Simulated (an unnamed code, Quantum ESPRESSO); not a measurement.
## MgTe (Fm-3m): zone-centre phonons

Which modes does MgTe (Fm-3m) have at the zone centre?

Calculated with Quantum ESPRESSO 7.5; DFT LDA, scalar-relativistic, plane waves, PseudoDojo norm-conserving pseudopotentials.

Report form: the programs' logs are mostly left out.

### Step 1. Starting point

The structure is cubic, space group Fm-3m (No. 225). The conventional cell has a = 5.945 Å, b = 5.945 Å, c = 5.945 Å, α = 90.00°, β = 90.00°, γ = 90.00°. Nearest to Mg lie 6 Te at 2.97 Å. Nearest to Te lie 6 Mg at 2.97 Å. Farther neighbours and most contacts between anions are not listed.

### Step 2. A probe with smearing

Before anything dear is run, a loose run with smearing shows whether this is a metal and how far the cell is from rest.

Contents of probe.in:

```
&control
   calculation = 'scf'
   prefix = 'x'
   outdir = './tmp'
   pseudo_dir = './pseudo'
   tprnfor = .true.
   tstress = .true.
   verbosity = 'high'
/
&system
   ibrav = 2
   celldm(1) = 11.2340258
   nat = 2
   ntyp = 2
   ecutwfc = 84.0
   occupations = 'smearing'
   smearing = 'gaussian'
   degauss = 0.01
/
&electrons
   conv_thr = 1.0d-07
   mixing_beta = 0.7
   electron_maxstep = 100
/
ATOMIC_SPECIES
 Mg     24.3050  Mg.upf
 Te    127.6000  Te.upf
ATOMIC_POSITIONS crystal
 Mg     0.000000000   0.000000000   0.000000000
 Te     0.500000000   0.500000000   0.500000000
K_POINTS automatic
 6 6 6 0 0 0
```

Run with:

```bash
OMP_NUM_THREADS=1 mpirun -n 4 pw.x -nk 4 -in probe.in > probe.out
```

Numbers from this step:

```
volume per atom   : 26.26 Å³
pressure          : -2.312 GPa
gap on the k-mesh : 0.3547 eV
```

A gap of 0.35 eV opens on this mesh, so the crystal is taken as an insulator; the start stands at -2.3 GPa.

### Step 3. Relaxing the cell and atoms

Frequencies change by per cents with a per cent of volume, so the structure is first brought to rest at this level of theory.

Contents of relax.in:

```
&control
   calculation = 'vc-relax'
   prefix = 'x'
   outdir = './tmp'
   pseudo_dir = './pseudo'
   tprnfor = .true.
   tstress = .true.
   forc_conv_thr = 2.0d-05
   etot_conv_thr = 1.0d-07
   nstep = 40
/
&system
   ibrav = 2
   celldm(1) = 11.2340258
   nat = 2
   ntyp = 2
   ecutwfc = 84.0
   occupations = 'fixed'
   nbnd = 15
/
&electrons
   conv_thr = 1.0d-11
   mixing_beta = 0.7
   electron_maxstep = 100
/
&ions
/
&cell
   press_conv_thr = 0.1
/
ATOMIC_SPECIES
 Mg     24.3050  Mg.upf
 Te    127.6000  Te.upf
ATOMIC_POSITIONS crystal
 Mg     0.000000000   0.000000000   0.000000000
 Te     0.500000000   0.500000000   0.500000000
K_POINTS automatic
 10 10 10 0 0 0
```

Run with:

```bash
OMP_NUM_THREADS=1 mpirun -n 4 pw.x -nk 4 -in relax.in > relax.out
```

Step by step:

| step | energy less that of the first step (eV) | largest force (eV/Å) | pressure (GPa) | volume (Å³) |
| --- | --- | --- | --- | --- |
| 1 | 0.0000 | 0.0000 | -2.36 | 52.52 |
| 2 | -0.0082 | 0.0000 | -1.82 | 51.89 |
| 3 | -0.0163 | 0.0000 | -0.96 | 50.96 |
| 4 | -0.0192 | 0.0000 | 0.06 | 49.95 |
| 5 | -0.0192 | 0.0000 | 0.00 | 50.01 |
| 6 | -0.0192 | 0.0000 | 0.00 | 50.01 |
| 7 | -0.0190 | 0.0000 | -0.01 | 50.01 |

| conventional cell, symmetrised | before | after | change |
| --- | --- | --- | --- |
| a (Å) | 5.945 | 5.849 | -1.6 % |
| b (Å) | 5.945 | 5.849 | -1.6 % |
| c (Å) | 5.945 | 5.849 | -1.6 % |
| volume (Å³/atom) | 26.26 | 25.01 | -4.8 % |

Final coordinates:

```
Mg Te
1.0
    -2.92426    0.00000    2.92426
     0.00000    2.92426    2.92426
    -2.92426    2.92426    0.00000
Mg Te
1 1
Direct
  0.00000 0.00000 0.00000
  0.50000 0.50000 0.50000
```

The last row of the table of steps is pw.x's closing run on a basis chosen anew for the final cell, so its energy can jump.

Numbers from this step:

```
volume per atom   : 25.01 Å³
pressure          : -0.01400 GPa
gap on the k-mesh : 0.3876 eV
```

The volume changes by -4.8 % from the cell with which this run began.

### Step 4. Ground state

The response is built on this ground state, so it is converged far tighter than an energy would need. With a gap, occupations are fixed, which also allows the response to an electric field.

Contents of scf.in:

```
&control
   calculation = 'scf'
   prefix = 'x'
   outdir = './tmp'
   pseudo_dir = './pseudo'
   tprnfor = .true.
   tstress = .true.
/
&system
   ibrav = 2
   celldm(1) = 11.05210297
   nat = 2
   ntyp = 2
   ecutwfc = 84.0
   occupations = 'fixed'
   nbnd = 15
/
&electrons
   conv_thr = 1.0d-12
   mixing_beta = 0.7
   electron_maxstep = 100
/
ATOMIC_SPECIES
 Mg     24.3050  Mg.upf
 Te    127.6000  Te.upf
ATOMIC_POSITIONS crystal
 Mg     0.000000000   0.000000000   0.000000000
 Te     0.500000000   0.500000000   0.500000000
K_POINTS automatic
 12 12 12 0 0 0
```

Run with:

```bash
OMP_NUM_THREADS=1 mpirun -n 4 pw.x -nk 4 -in scf.in > scf.out
```

Numbers from this step:

| Property | Result |
| --- | --- |
| pressure | -0.015 GPa |
| gap on the k-mesh | 0.3842 eV |

The cell stands at -0.015 GPa, close enough for phonons.

### Step 5. Linear response at Γ

At q = 0 one unit cell holds all displacements; symmetry groups them into irreducible representations that are solved one by one. The response to a field gives ε∞ and the Born charges, which polar modes need.

Contents of ph.in:

```
phonons
&inputph
   prefix = 'x'
   outdir = './tmp'
   fildyn = 'g.dyn'
   tr2_ph = 1.0d-18
   epsil = .true.
/
0.000000000 0.000000000 0.000000000
```

Run with:

```bash
OMP_NUM_THREADS=1 mpirun -n 4 ph.x -nk 4 -in ph.in > ph.out
```

Read from the output:

```
miss of the charge sum rule                                       : 0.005100 e
largest acoustic frequency at the zone centre before the sum rule : 3.51 cm⁻¹
highest optical zone-centre mode (no LO-TO term)                  : 160.9 cm⁻¹
lowest optical zone-centre mode                                   : 160.9 cm⁻¹
mean high-frequency dielectric constant                           : 8.978
largest Born charge in size (third of the trace)                  : 2.674 e
```

Optical modes; normalised displacements of the dynamical-matrix file. The modes at Γ (shares of kinetic energy by element, %):

| mode | frequency (cm⁻¹) | symmetry | Mg % | Te % |
| --- | --- | --- | --- | --- |
| 1 | 160.9 | T1u | 84 | 16 |
| 2 | 160.9 | T1u | 84 | 16 |
| 3 | 160.9 | T1u | 84 | 16 |

Displacements in mode 1 (160.9 cm⁻¹), the largest set to 1:
```
Mg1  1.00  0.75  0.00
Te2 -0.19 -0.14  0.00
```

Born charge (rows field, columns displacement), before the sum rule (e), principal values of the symmetric part by kind of site:

| atom | atoms with these values | low | middle | high | mean |
| --- | --- | --- | --- | --- | --- |
| Mg1 | 1 | 2.67 | 2.67 | 2.67 | 2.67 |
| Te2 | 1 | -2.67 | -2.67 | -2.67 | -2.67 |

In full for Mg1:

```
2.67 0.00 0.00
0.00 2.67 0.00
0.00 0.00 2.67
```

High-frequency dielectric tensor:

```
8.98 0.00 0.00
0.00 8.98 0.00
0.00 0.00 8.98
```

The acoustic modes at Γ come out as far as 3.5 cm⁻¹ from zero, where they should vanish, a small numerical error; the Born charges miss their sum rule by 0.0051 e, which is good.

### Step 6. Zone-centre analysis

A rigid shift of the crystal must cost nothing, but grids and finite bases break this; the acoustic sum rule is imposed before the matrix is diagonalised again. With Born charges the intensities follow, and the static dielectric tensor.

Contents of dynmat.in:

```
&input
   fildyn = 'g.dyn'
   asr = 'simple'
   lperm = .true.
/
```

Run with:

```bash
dynmat.x -in dynmat.in > dynmat.out
```

This step gave:

- highest optical zone-centre mode (no LO-TO term): 160.6 cm⁻¹
- lowest optical zone-centre mode: 160.6 cm⁻¹
- mean static dielectric constant: 22.31

Zone-centre frequencies as printed; negative means imaginary. Modes:

| mode | frequency (cm⁻¹) |
| --- | --- |
| 1 | 0 |
| 2 | 0 |
| 3 | 0 |
| 4 | 160.6 |
| 5 | 160.6 |
| 6 | 160.6 |

Degenerate modes summed, no LO-TO term. Infrared lines, with heights relative to the strongest:

| position (cm⁻¹) | lines merged | label | IR intensity, relative |
| --- | --- | --- | --- |
| 161 | 3 | T1u | 100 |

Static dielectric tensor (ions relaxed, fixed cell):

```
22.31  0.00  0.00
 0.00 22.31  0.00
 0.00  0.00 22.31
```

The rule moves no optical mode by more than 0.3 cm⁻¹.

### Step 7. Sum rules set otherwise (asr crystal)

The rule can be imposed in more than one way; the choices should agree where the raw error is small.

Contents of dynmat.in:

```
&input
   fildyn = 'g.dyn'
   asr = 'crystal'
   lperm = .true.
/
```

Run with:

```bash
dynmat.x -in dynmat.in > dynmat.out
```

This step gave:

```yaml
highest_optical_zone_centre_mode_no_lo_to_term: 160.7 cm⁻¹
lowest_optical_zone_centre_mode: 160.7 cm⁻¹
mean_static_dielectric_constant: 22.30
```

Zone-centre frequencies as printed; negative means imaginary. Modes:

| mode | frequency (cm⁻¹) |
| --- | --- |
| 1 | 0 |
| 2 | 0 |
| 3 | 0 |
| 4 | 160.7 |
| 5 | 160.7 |
| 6 | 160.7 |

Against the first rule no mode moves by more than 0.1 cm⁻¹.

### Step 8. Sum rules set otherwise: a sum rule for molecules or wires on a crystal

This rule also removes rotations, which suits molecules and not a crystal; it is tried to see the harm.

Contents of dynmat.in:

```
&input
   fildyn = 'g.dyn'
   asr = 'zero-dim'
   lperm = .true.
/
```

Run with:

```bash
dynmat.x -in dynmat.in > dynmat.out
```

The run ended normally, but on settings that are not sound.

The fault: a sum rule for molecules or wires on a crystal; 2 optical modes are projected out to zero frequency, as if they were rotations, and the static dielectric tensor is spoilt.

For a crystal the rule has to be 'simple' or 'crystal'.

Zone-centre frequencies as printed; negative means imaginary. Modes:

| mode | frequency (cm⁻¹) |
| --- | --- |
| 1 | 0 |
| 2 | 0 |
| 3 | 0 |
| 4 | 0 |
| 5 | 0 |
| 6 | 160.7 |

### Step 9. Modes along a direction of q (1 0 0)

A longitudinal polar mode sets up a macroscopic field that stiffens it; the term hangs on the direction from which q goes to zero.

Contents of dynmat.in:

```
&input
   fildyn = 'g.dyn'
   asr = 'simple'
   q(1) = 1.0
   q(2) = 0.0
   q(3) = 0.0
/
```

Run with:

```bash
dynmat.x -in dynmat.in > dynmat.out
```

Numbers from this step:

```
highest mode moved by the LO-TO term : 253.2 cm⁻¹
```

Zone-centre frequencies as printed; negative means imaginary. Modes:

| mode | frequency (cm⁻¹) |
| --- | --- |
| 1 | 0 |
| 2 | 0 |
| 3 | 0 |
| 4 | 160.6 |
| 5 | 160.6 |
| 6 | 253.2 |

The field moves one mode, from 161 to 253 cm⁻¹; the others stay.

### Step 10. Cross-check with the unnamed code

The same cell goes through another code at the same cutoff. The files are of one family, but the unnamed code's library holds files of its own making for some heavy elements, so those for Te may differ. Its k mesh is centred on Γ.

This step: DFT LDA, scalar-relativistic, plane waves, norm-conserving pseudopotentials of its library (PseudoDojo's, some remade) (unnamed code).

Contents of input.yaml:

```yaml
crystal:
  lattice:
    - [-2.9242605134, 0.0, 2.9242605134]
    - [0.0, 2.9242605134, 2.9242605134]
    - [-2.9242605134, 2.9242605134, 0.0]
  atoms:
    - { symbol: Mg, position: [0.0, 0.0, 0.0] }
    - { symbol: Te, position: [0.5, 0.5, 0.5] }
kpoints:
  mp_grid: { grid: [12, 12, 12] }
hamiltonian:
  xc: lda
  pseudopotentials: { kind: nc, accuracy: standard }
scf:
  occupations: { method: fixed }
output:
  eigenvalues: true
basis:
  ecutwfc: 1142.878
phonons:
  method: dfpt
  dielectric: true
  rigid_motions: translations
```

Run with:

```bash
dft run input.yaml --threads 4 --pin off --max-ram 8192MiB --backend cpu --events-out ev --progress --plain --runs-dir out
```

The job ended after 1.7 min (4 threads; peak memory 2.3 GiB; 6.7 min of CPU time).

This step gave:

- gap on the k-mesh: 0.3865 eV
- sum-rule residual before enforcement: 8.50e-4 eV/Å²
- miss of the charge sum rule: 0.001266 e
- estimated error of the dielectric tensor: 0.02468
- estimated error of the Born charges: 0.01731 e
- mean high-frequency dielectric constant: 8.942
- largest Born charge in size (third of the trace): 2.670 e
- mean static dielectric constant: 22.24
- highest mode moved by the LO-TO term: 253.4 cm⁻¹

Transverse modes. Lines of the infrared spectrum (strongest = 100):

| position (cm⁻¹) | label | IR intensity ((D/Å)²/amu), degenerate modes summed, relative |
| --- | --- | --- |
| 161 | T1u | 100 |

### Step 11. Side by side: QE PseudoDojo and the unnamed code, library NC

Numbers from this step:

* root-mean-square difference: 0.09 cm⁻¹
* largest difference: 0.09 cm⁻¹

Frequencies side by side, by row:

| q (reciprocal lattice) | mode | QE PseudoDojo (cm⁻¹) | unnamed code, library NC (cm⁻¹) |
| --- | --- | --- | --- |
| 0 0 0 | 1 | 0 | 0 |
| 0 0 0 | 2 | 0 | 0 |
| 0 0 0 | 3 | 0 | 0 |
| 0 0 0 | 4 | 160.6 | 160.7 |
| 0 0 0 | 5 | 160.6 | 160.7 |
| 0 0 0 | 6 | 160.6 | 160.7 |

The two runs side by side. Further quantities:

| quantity | QE PseudoDojo | unnamed code, library NC |
| --- | --- | --- |
| mean ε∞ | 8.978 | 8.942 |
| largest Born charge in size (e; the first before, the second after the charge sum rule) | 2.674 | 2.67 |

At the zone centre the largest difference (acoustic modes at Γ apart) is 0.06 % of the highest mode.

### Step 12. Results

```yaml
space_group_after_relaxation: Fm-3m
volume_per_atom: 25.0 Å³
gap_on_the_k_mesh: 0.384 eV
highest_optical_zone_centre_mode_no_lo_to_term: 160.6 cm⁻¹
highest_mode_moved_by_the_lo_to_term_probably_not_converged_in_the_k_mesh: 253.2 cm⁻¹
mean_high_frequency_dielectric_constant_probably_not_converged_in_the_k_mesh: 8.98
largest_born_charge_in_size_third_of_the_trace_probably_not_converged_in_the_k_mesh: 2.67 e
mean_static_dielectric_constant_probably_not_converged_in_the_k_mesh: 22.3
imaginary_optical_modes_at_the_zone_centre_no_q_mesh_in_this_session: none
largest_difference_from_dft_library_nc: 0.09 cm⁻¹
```

In words: At the LDA level the optical modes of MgTe (Fm-3m) at the zone centre (no LO-TO term) lie at 161 cm⁻¹. Along the directions run, the highest mode that the macroscopic field moves lies at 253 cm⁻¹. Lattice motion raises the mean dielectric constant from 8.978 to 22.31. ε∞, the Born charges and what follows from them are probably not converged in the k mesh. The Lyddane-Sachs-Teller relation holds: (ωLO/ωTO)² is 2.48 and ε₀/ε∞ is 2.49. QE PseudoDojo and the unnamed code, library NC agree to 0.09 cm⁻¹ (0.06 % of the highest mode compared) on all solved modes but the acoustic ones at Γ, without the LO-TO term. These are harmonic frequencies at zero temperature: anharmonic shifts and linewidths and thermal expansion are left out. Spin-orbit coupling is left out, which can matter for the heavy elements here. The total energies of the two programs lie far apart, so at least one potential file in the unnamed code's library differs from the published one read by the first program. The structure comes from a database and need not be the phase that is stable at ambient conditions.

[Host names and launcher messages were left out of these logs when they were recorded.]

[Logs are printed without paths, hosts, clocks, repeated set-up lines and the standing remarks that a program may print on its own settings, such as how far it seeks lower states.]

[Hosts, paths, dates, database ids (printed as entryN), source tags and the programs' standing remarks are cut or masked in the printed files.]
